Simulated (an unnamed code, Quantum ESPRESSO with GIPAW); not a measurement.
# YSF: from the crystal structure to its NMR spectrum

The task is to compute the NMR parameters of YSF site by site.

Method: DFT, LDA, plane-wave PAW (pslibrary 1.0.0 recipes), scalar-relativistic, GIPAW; a patched development version of the program, in Quantum ESPRESSO with GIPAW 8.0dev (patched build).

## (1) The starting structure

Symmetry: P4/nmm, No. 129, tetragonal system. The conventional cell has a = 3.773 Å, b = 3.773 Å, c = 6.827 Å, α = 90.00°, β = 90.00°, γ = 90.00°. Nearest to Y lie 4 F at 2.43 Å and 5 S at 2.81 to 2.86 Å. Nearest to S lie 5 Y at 2.81 to 2.86 Å. F has 4 Y at 2.43 Å nearest. Farther neighbours and most contacts between anions are not listed.

As a file:

```cif
data_structure
_symmetry_space_group_name_H-M 'P 1'
_symmetry_Int_Tables_number 1
_cell_length_a 3.7730
_cell_length_b 3.7730
_cell_length_c 6.8267
_cell_angle_alpha 90.000
_cell_angle_beta 90.000
_cell_angle_gamma 90.000
_cell_volume 97.18
loop_
_atom_site_label
_atom_site_type_symbol
_atom_site_fract_x
_atom_site_fract_y
_atom_site_fract_z
_atom_site_occupancy
Y1 Y 0.50000 0.00000 0.77459 1
Y2 Y 0.00000 0.50000 0.22541 1
S3 S 0.50000 0.00000 0.35528 1
S4 S 0.00000 0.50000 0.64472 1
F5 F 0.50000 0.50000 0.00000 1
F6 F 0.00000 0.00000 0.00000 1
```

The cell is a computed entry of the Materials Project; it need not be the form that is stable at ambient conditions.

This structure had its atoms relaxed beforehand (DFT, LDA, plane-wave PAW (pslibrary 1.0.0 recipes), Quantum ESPRESSO with GIPAW), starting from the database entry, since shieldings follow bond lengths closely.

## (2) Ground state

GIPAW is a response on top of the ground state, so the wavefunctions come first. Their errors pass straight into the induced current, hence the tight threshold. No empty states are asked for: the response is solved without them. The mesh has a spacing of 0.19 Å⁻¹ at most. The PAW files were made with ld1.x from the pslibrary 1.0.0 recipes, with GIPAW reconstruction switched on (the recipe of F slightly mended, as the packaged one fails to give a sound file).

scf.in

```
&control
  calculation = 'scf'
  prefix = 'x'
  outdir = './tmp/'
  pseudo_dir = './'
/
&system
  ibrav = 0
  nat = 6
  ntyp = 3
  ecutwfc = 55
  ecutrho = 330
  nbnd = 24
/
&electrons
  conv_thr = 1.0d-10
  mixing_beta = 0.7
  electron_maxstep = 100
/
ATOMIC_SPECIES
  Y 88.906 Y.lda-spn-kjpaw_psl.1.0.0-gipaw.UPF
  S 32.060 S.lda-n-kjpaw_psl.1.0.0-gipaw.UPF
  F 18.998 F.lda-n-kjpaw_psl.1.0.0-gipaw.UPF
CELL_PARAMETERS angstrom
  3.77298504 0.00000000 0.00000000
  0.00000000 3.77298504 0.00000000
  0.00000000 0.00000000 6.82666712
ATOMIC_POSITIONS crystal
  Y 0.50000000 0.00000000 0.77459387
  Y 0.00000000 0.50000000 0.22540613
  S 0.50000000 0.00000000 0.35528407
  S 0.00000000 0.50000000 0.64471593
  F 0.50000000 0.50000000 0.00000000
  F 0.00000000 0.00000000 -0.00000000
K_POINTS automatic
  9 9 5 0 0 0
```

Run with:

```bash
mpirun -np 4 pw.x -nk 4 -in scf.in > scf.out
```

The program printed:

```text
using ibrav=0 with symmetry is DISCOURAGED, use correct ibrav instead

     bravais-lattice index     =            0
     lattice parameter (alat)  =       7.1299  a.u.
     unit-cell volume          =     655.8062 (a.u.)^3
     number of atoms/cell      =            6
     number of atomic types    =            3
     number of electrons       =        48.00
     number of Kohn-Sham states=           24
     kinetic-energy cutoff     =      55.0000  Ry
     charge density cutoff     =     330.0000  Ry
     scf convergence threshold =      1.0E-10
     mixing beta               =       0.7000
     number of iterations used =            8  plain     mixing
     Exchange-correlation= SLA-PZ-NOGX-NOGC
                           (   1   1   0   0   0   0   0)
[...]
Y                11.00    88.90600     Y ( 1.00)
     S                 6.00    32.06000     S ( 1.00)
     F                 7.00    18.99800     F ( 1.00)

     16 Sym. Ops., with inversion, found ( 8 have fractional translation)
[...]
number of k points=    45
[...]
Dense  grid:    66467 G-vectors     FFT dimensions: (  48,  48,  75)

     Smooth grid:    36145 G-vectors     FFT dimensions: (  36,  36,  64)

     Check: negative core charge=   -0.000002

     Initial potential from superposition of free atoms

     starting charge      47.9931, renormalised to      48.0000
     Starting wfcs are   42 randomized atomic wfcs

     Self-consistent Calculation

     iteration #  1     ecut=    55.00 Ry     beta= 0.70
     Davidson diagonalization with overlap
     ethr =  1.00E-02,  avg # of iterations =  1.0

     total energy              =    -794.76628854 Ry
     estimated scf accuracy    <       0.48481678 Ry

     iteration #  2     ecut=    55.00 Ry     beta= 0.70
     Davidson diagonalization with overlap
     ethr =  1.01E-03,  avg # of iterations =  5.0

     total energy              =    -794.90515224 Ry
     estimated scf accuracy    <       0.50449656 Ry

     iteration #  3     ecut=    55.00 Ry     beta= 0.70
     Davidson diagonalization with overlap
     ethr =  1.01E-03,  avg # of iterations =  2.5

     total energy              =    -794.99572527 Ry
     estimated scf accuracy    <       0.00921567 Ry

[...]
total energy              =    -795.00548559 Ry
[...]
iteration # 12     ecut=    55.00 Ry     beta= 0.70
     Davidson diagonalization with overlap
     ethr =  4.42E-12,  avg # of iterations =  4.3

     total energy              =    -795.00548559 Ry
     estimated scf accuracy    <          2.5E-10 Ry

     iteration # 13     ecut=    55.00 Ry     beta= 0.70
     Davidson diagonalization with overlap
     ethr =  5.25E-13,  avg # of iterations =  2.2

     End of self-consistent calculation
     [one-electron energies left out]

!    total energy              =    -795.00548559 Ry
     total all-electron energy =    -15516.776679 Ry
     estimated scf accuracy    <          5.6E-11 Ry

     The total energy is the sum of the following terms:
     one-electron contribution =     -75.24309476 Ry
     hartree contribution      =      66.06620260 Ry
     xc contribution           =     -64.87518831 Ry
     ewald contribution        =    -226.33818900 Ry
     one-center paw contrib.   =    -494.61521613 Ry

     convergence has been achieved in  13 iterations
[...]
JOB DONE.
```

It converged in 13 cycles to an estimated accuracy of 6e-11 Ry, on 45 irreducible k-points.

## (3) Magnetic response

The job finds the current that a weak uniform field induces (applied as a long wave, q_gipaw) and the field that this current makes at each nucleus. On atoms with p or d valence electrons much of the paramagnetic part arises close to the nucleus, where the PAW partial waves rebuild the true states. pawproj makes the reconstruction use the PAW data sets' own projectors.

nmr.in

```
&inputgipaw
  job = 'nmr'
  prefix = 'x'
  tmp_dir = './tmp/'
  restart_mode = 'from_scratch'
  verbosity = 'low'
  q_gipaw = 0.01
  spline_ps = .true.
  conv_threshold = 1.0d-14
  use_nmr_macroscopic_shape = .false.
  pawproj(1) = .true.
  pawproj(2) = .true.
  pawproj(3) = .true.
/
```

Run with:

```bash
mpirun -np 4 gipaw.x -in nmr.in > nmr.out
```

The program printed:

```text
[banner, memory and clock lines left out]
[a note of our patched build left out]

     Parallelizing q-star over 1 images

     IMPORTANT: XC functional enforced from input :
     Exchange-correlation= PZ
                           (   1   1   0   0   0   0   0)
     Any further DFT definition will be discarded
     Please, verify this is what you really want

     Check: negative core charge=   -0.000002
[...]
projs nearly linearly dependent: l=0  n1,n2= 1, 2  s=  0.99279408
[...]
alpha_pv=     83.7379 eV

     spline_ps is .false., expect some extrapolation errors

     q-space interpolation up to    66.00 Rydberg

     GIPAW job: nmr
     NMR macroscopic correction: no
[...]
Computing the magnetic susceptibility     isolve=0    ethr=  0.1000E-13
     Starting from scratch
     k-point #    1 of    45      pool #  1
[...]
End of magnetic susceptibility calculation

     f-sum rule (1st term):
           -49.6985          0.0000          0.0000
             0.0000        -49.6985          0.0000
             0.0000          0.0000        -49.6998

     f-sum rule (2nd term):
            -1.0550          0.0000          0.0000
             0.0000         -1.0550          0.0000
             0.0000          0.0000         -1.0508

     f-sum rule (should be   -50.7451):
           -50.7535          0.0000          0.0000
             0.0000        -50.7535          0.0000
             0.0000          0.0000        -50.7506

[... susceptibilities left out ...]
     Contributions to the NMR chemical shifts: -------------------------------

     Macroscopic shape contribution in ppm:                    0.00
             0.0000          0.0000          0.0000
             0.0000          0.0000          0.0000
             0.0000          0.0000          0.0000

     Core contribution in ppm:

     Atom  1  Y   pos: (  0.500000  0.000000  1.401515)  core sigma:        3551.40
     Atom  2  Y   pos: (  0.000000  0.500000  0.407840)  core sigma:        3551.40
     Atom  3  S   pos: (  0.500000  0.000000  0.642835)  core sigma:         977.53
     Atom  4  S   pos: (  0.000000  0.500000  1.166520)  core sigma:         977.53
     Atom  5  F   pos: (  0.500000  0.500000  0.000000)  core sigma:         304.88
     Atom  6  F   pos: (  0.000000  0.000000  0.000000)  core sigma:         304.88

     Bare contribution in ppm:

     Atom  1  Y   pos: (  0.500000  0.000000  1.401515)  bare sigma:          37.58
[...]
Atom  2  Y   pos: (  0.000000  0.500000  0.407840)  bare sigma:          37.58
[...]
Atom  3  S   pos: (  0.500000  0.000000  0.642835)  bare sigma:           6.50
[...]
Atom  4  S   pos: (  0.000000  0.500000  1.166520)  bare sigma:           6.50
[...]
Atom  5  F   pos: (  0.500000  0.500000  0.000000)  bare sigma:          73.52
[...]
Atom  6  F   pos: (  0.000000  0.000000  0.000000)  bare sigma:          73.52
[...]
Diamagnetic contribution in ppm:

     Atom  1  Y   pos: (  0.500000  0.000000  1.401515)  dia sigma:         -27.80
[...]
Atom  2  Y   pos: (  0.000000  0.500000  0.407840)  dia sigma:         -27.80
[...]
Atom  3  S   pos: (  0.500000  0.000000  0.642835)  dia sigma:          -5.12
[...]
Atom  4  S   pos: (  0.000000  0.500000  1.166520)  dia sigma:          -5.12
[...]
Atom  5  F   pos: (  0.500000  0.500000  0.000000)  dia sigma:          43.83
[...]
Atom  6  F   pos: (  0.000000  0.000000  0.000000)  dia sigma:          43.83
[...]
Paramagnetic contribution in ppm:

     Atom  1  Y   pos: (  0.500000  0.000000  1.401515)  para sigma:       -2268.36
[...]
Atom  2  Y   pos: (  0.000000  0.500000  0.407840)  para sigma:       -2268.36
[...]
Atom  3  S   pos: (  0.500000  0.000000  0.642835)  para sigma:        -848.11
[...]
Atom  4  S   pos: (  0.000000  0.500000  1.166520)  para sigma:        -848.11
[...]
Atom  5  F   pos: (  0.500000  0.500000  0.000000)  para sigma:         101.22
[...]
Atom  6  F   pos: (  0.000000  0.000000  0.000000)  para sigma:         101.22
[...]
Paramagnetic US occ-occ contribution in ppm:

     Atom  1  Y   pos: (  0.500000  0.000000  1.401515)  para_oo sigma:          -4.55
[...]
Atom  2  Y   pos: (  0.000000  0.500000  0.407840)  para_oo sigma:          -4.55
[...]
Atom  3  S   pos: (  0.500000  0.000000  0.642835)  para_oo sigma:           0.99
[...]
Atom  4  S   pos: (  0.000000  0.500000  1.166520)  para_oo sigma:           0.99
[...]
Atom  5  F   pos: (  0.500000  0.500000  0.000000)  para_oo sigma:           0.38
[...]
Atom  6  F   pos: (  0.000000  0.000000  0.000000)  para_oo sigma:           0.38
[...]
Paramagnetic US L_R Q_R contribution in ppm:

     Atom  1  Y   pos: (  0.500000  0.000000  1.401515)  para_lq sigma:         971.53
[...]
Atom  2  Y   pos: (  0.000000  0.500000  0.407840)  para_lq sigma:         971.53
[...]
Atom  3  S   pos: (  0.500000  0.000000  0.642835)  para_lq sigma:         126.52
[...]
Atom  4  S   pos: (  0.000000  0.500000  1.166520)  para_lq sigma:         126.52
[...]
Atom  5  F   pos: (  0.500000  0.500000  0.000000)  para_lq sigma:        -316.92
[...]
Atom  6  F   pos: (  0.000000  0.000000  0.000000)  para_lq sigma:        -316.92
[...]
Total NMR chemical shifts in ppm: ---------------------------------------
     (adopting the Simpson convention for anisotropy and asymmetry)-----------

     Atom  1  Y   pos: (  0.500000  0.000000  1.401515)  Total sigma:        2259.81
          2350.8877          0.0000          0.0000
             0.0000       2350.8877          0.0000
             0.0000         -0.0000       2077.6490

     Y       1    anisotropy:   -273.24    eta:    0.0000
[...]
Atom  2  Y   pos: (  0.000000  0.500000  0.407840)  Total sigma:        2259.81
[... its tensor is left out ...]
     Atom  3  S   pos: (  0.500000  0.000000  0.642835)  Total sigma:         258.31
           357.7777          0.0000          0.0000
             0.0000        357.7777         -0.0000
            -0.0000          0.0000         59.3649

     S       3    anisotropy:   -298.41    eta:    0.0000
[...]
Atom  4  S   pos: (  0.000000  0.500000  1.166520)  Total sigma:         258.31
[... its tensor is left out ...]
     Atom  5  F   pos: (  0.500000  0.500000  0.000000)  Total sigma:         206.91
           186.4683          0.0000         -0.0000
             0.0000        186.4683         -0.0000
             0.0000         -0.0000        247.8038

     F       5    anisotropy:     61.34    eta:    0.0000
[...]
Atom  6  F   pos: (  0.000000  0.000000  0.000000)  Total sigma:         206.91
[... its tensor is left out ...]
```

The f-sum rule is met to 0.0084 of 50.7 (0.02 %). Converged shieldings require that this miss be small, but a small miss does not prove them.

From the symmetric part of each tensor, with principal values σ11 ≤ σ22 ≤ σ33: σ_iso is their mean, the span is σ33 − σ11 and the skew 3(σ_iso − σ22)/span. (gipaw.x prints an anisotropy in another convention.)

| site | atom no. | atoms in cell | σ_iso (ppm) | span (ppm) | skew |
| --- | --- | --- | --- | --- | --- |
| Y | 1 | 2 | 2259.8 | 273.2 | -1.00 |
| S | 3 | 2 | 258.3 | 298.4 | -1.00 |
| F | 5 | 2 | 206.9 | 61.3 | 1.00 |

The macroscopic shape term is switched off. For a spherical sample the valence susceptibility of this run would add about 7 ppm to every site, a rough estimate, since the susceptibility converges slowly and lacks part of the PAW terms. Differences within the crystal don't depend on it, but shieldings of different compounds can't be compared to better than a few ppm without it.

An axis of order three or more runs through Y, S and F, so two principal values coincide and the skew is ±1. In this run the largest span is that of S (site symmetry 4mm), with principal values 59.4, 357.8 and 357.8 ppm.

## (4) Quadrupolar couplings

33S has a quadrupole moment, which couples to the field gradient and broadens the lines. The gradient is a property of the ground-state density and needs no response; it is taken from a second code that counts the whole PAW charge. C_Q = eQV_zz/h, with Q = -0.0694 barn for 33S.

This step: DFT, LDA, plane-wave PAW, default files (PAW set soft_2), scalar-relativistic, field gradients (unnamed code), on the same atoms.

input.yaml

```yaml
crystal:
  lattice:
    - [3.77298504, 0.0, 0.0]
    - [0.0, 3.77298504, 0.0]
    - [0.0, 0.0, 6.82666712]
  atoms:
    - { symbol: "Y", position: [0.5, 0.0, 0.7745938681] }
    - { symbol: "Y", position: [0.0, 0.5, 0.2254061319] }
    - { symbol: S, position: [0.5, 0.0, 0.355284068] }
    - { symbol: S, position: [0.0, 0.5, 0.644715932] }
    - { symbol: F, position: [0.5, 0.5, 0.0] }
    - { symbol: F, position: [0.0, 0.0, 0.0] }
kpoints:
  mp_grid: { grid: [9, 9, 5] }
scf:
  occupations: { method: fixed }
hamiltonian:
  xc: lda
output:
  forces: false
  stress: false
  efg: { quadrupole_moments_barn: { S: -0.0694 } }
```

Run with:

```bash
dft run input.yaml --threads 4 --pin off --max-ram 8192MiB --backend cpu --events-out ev --progress --plain --runs-dir out
```

The program printed:

```text
[... set-up, SCF cycles and energies left out ...]
--- PAW observables at the nuclei: V_zz in 10²¹ V/m², potentials from the cell's mean, atoms counted from 1 ---
  atom   1  Y  V_zz =    +2.384017   η = 0.0000   by run symmetry: allowed
  atom   2  Y  V_zz =    +2.384017   η = 0.0000   by run symmetry: allowed
  atom   3  S  V_zz =    -2.685269   η = 0.0000   by run symmetry: allowed   C_q = +4.5061 MHz
  atom   4  S  V_zz =    -2.685269   η = 0.0000   by run symmetry: allowed   C_q = +4.5061 MHz
  atom   5  F  V_zz =    +1.583664   η = 0.0000   by run symmetry: allowed
  atom   6  F  V_zz =    +1.583664   η = 0.0000   by run symmetry: allowed
[the lines on potentials at the nuclei are left out]
```

Run time: 1.9 s. Hardware: 4 threads; peak memory 0.44 GiB; 5.9 s of CPU time.

gipaw.x (job efg) gives them too; on PAW files it lacks the augmentation charge of neighbouring atoms. V_zz in 10²¹ V/m²:

| site | unnamed code | gipaw.x | η_Q, first | η_Q, second |
| --- | --- | --- | --- | --- |
| Y | 2.384 | 2.453 | 0.00 | 0.00 |
| S | -2.685 | -2.382 | 0.00 | 0.00 |
| F | 1.584 | 0.994 | 0.00 | 0.00 |

Among gradients over 0.05 the ratio is farthest from one on F, by 37 %; the first column is used below.

Among nuclei of half-integer spin the second-order effect is largest for 33S on S (spin 3/2, C_Q 4.51 MHz): at 9.4 T it moves the centre of gravity of the MAS line by -537 ppm from δ_iso, and by a quarter of that at twice the field, by δ_Q = −(3/40)(C_Q/ν0)²(1 + η²/3)[I(I+1) − 3/4]/[I²(2I−1)²] × 10⁶ ppm with ν0 = 30.8 MHz.

## (5) Sites, surroundings and shifts

A shielding is counted from the bare nucleus and a shift from a reference compound, with the opposite sign. A fitted line does better than one reference, as its slope takes up part of the functional's error.

To turn shieldings into shifts, lines fitted to measured solids are used. 19F: δ = (80.7 − σ) / 1.256, zero at CFCl3, fitted to 11 measured values, from BaF2, BaLiF3, CdF2, InF3, KF, LiF, MgF2, NaF and YF3 and others, with a scatter of 8.1 ppm r.m.s. (CaF2 and ScF3 fall off this line, as semilocal functionals put their cations' empty d or f shells too low, and are left out), on σ without the shape term. Kinds of site that fitted badly were split off after the misses were seen, so the scatter is that of the points kept.

Covalently bonded atoms count as neighbours within 1.18 times the sum of their radii. Otherwise a cation's neighbours lie within 1.2 times its shortest bond (1.3 for large cations, each anion's radius taken off where they differ), and an anion's are the cations that count it.

| site | atom no. | atoms in cell | surroundings | bonds (Å) | δ_iso (ppm) | C_Q (MHz) | η_Q |
| --- | --- | --- | --- | --- | --- | --- | --- |
| Y | 1 | 2 | YF4S5 | 2.43 to 2.86 | - | - | - |
| S | 3 | 2 | bound to Y5 | 2.81 to 2.86 | - | 4.51 | 0.00 |
| F | 5 | 2 | bound to Y4 | 2.434 | -100.4 | - | - |

Simulated spectrum, 19F MAS at 62.5 kHz, 16.4 T (657.3 MHz), lines broadened by 2 ppm; rigid lattice, with dipolar and J couplings left out: a single narrow line at -100.4 ppm.

## (6) Result

Each row names what was changed: the structure as given shows what the relaxation did; another cell volume at fixed fractional coordinates shows the pull of bond length; another mesh tests the sampling of the zone.

Changes of σ_iso (ppm) against the run above (LDA, cutoffs 55 and 330 Ry, mesh 9×9×5). A run is marked as doubtful where the f-sum miss passes 0.015 electrons, or that much for each three atoms in larger cells (with Tl, Pb, Hg, Bi or Sn a third of that, or a mesh spacing over 0.26 Å⁻¹), or where the susceptibility is unphysically large.

| run | f-sum miss | Y | S | F |
| --- | --- | --- | --- | --- |
| structure as given | 0.0084 | +2.7 | +0.5 | -1.1 |
| volume × 0.960 | 0.0091 | -5.4 | +16.9 | +3.4 |
| mesh 6×6×4 (marked) | 0.030 | +0.7 | +13.2 | -0.4 |

The largest move is +16.9 ppm, on S, from volume × 0.960.

## (7) Summary of results

```
19F shift                        : -100.4 ppm
89Y shielding without shape term : 2259.8 ppm
33S shielding without shape term : 258.3 ppm
33S size of C_Q                  : 4.51 MHz
```

In words: 19F has one site (bound to Y4), with isotropic shift -100.4 ppm. A finer mesh and a higher cutoff were not carried through on these files. The scalar-relativistic files are used with non-relativistic response operators, which weighs most on the heavy atoms' own shieldings. This build of gipaw.x prints that it is not audited and that its numbers are no references by themselves. It also reports spline_ps as false although the input sets it; why was not traced. Without spin-orbit coupling, gradients at and beside the heavy atoms are unsure.

[Banner, clock, file and message-heading lines were taken out of the pw.x and gipaw.x logs.]

[Logs are printed without paths, hosts, clocks, repeated set-up lines and the standing remarks that a program may print on its own settings, such as how far it seeks lower states.]

[Hosts, paths, dates, database ids (printed as entryN), source tags and the programs' standing remarks are cut or masked in the printed files.]

[Where no reference line passes its bar on scatter, no shift is given, so a measured shift of this compound may stand uncompared.]
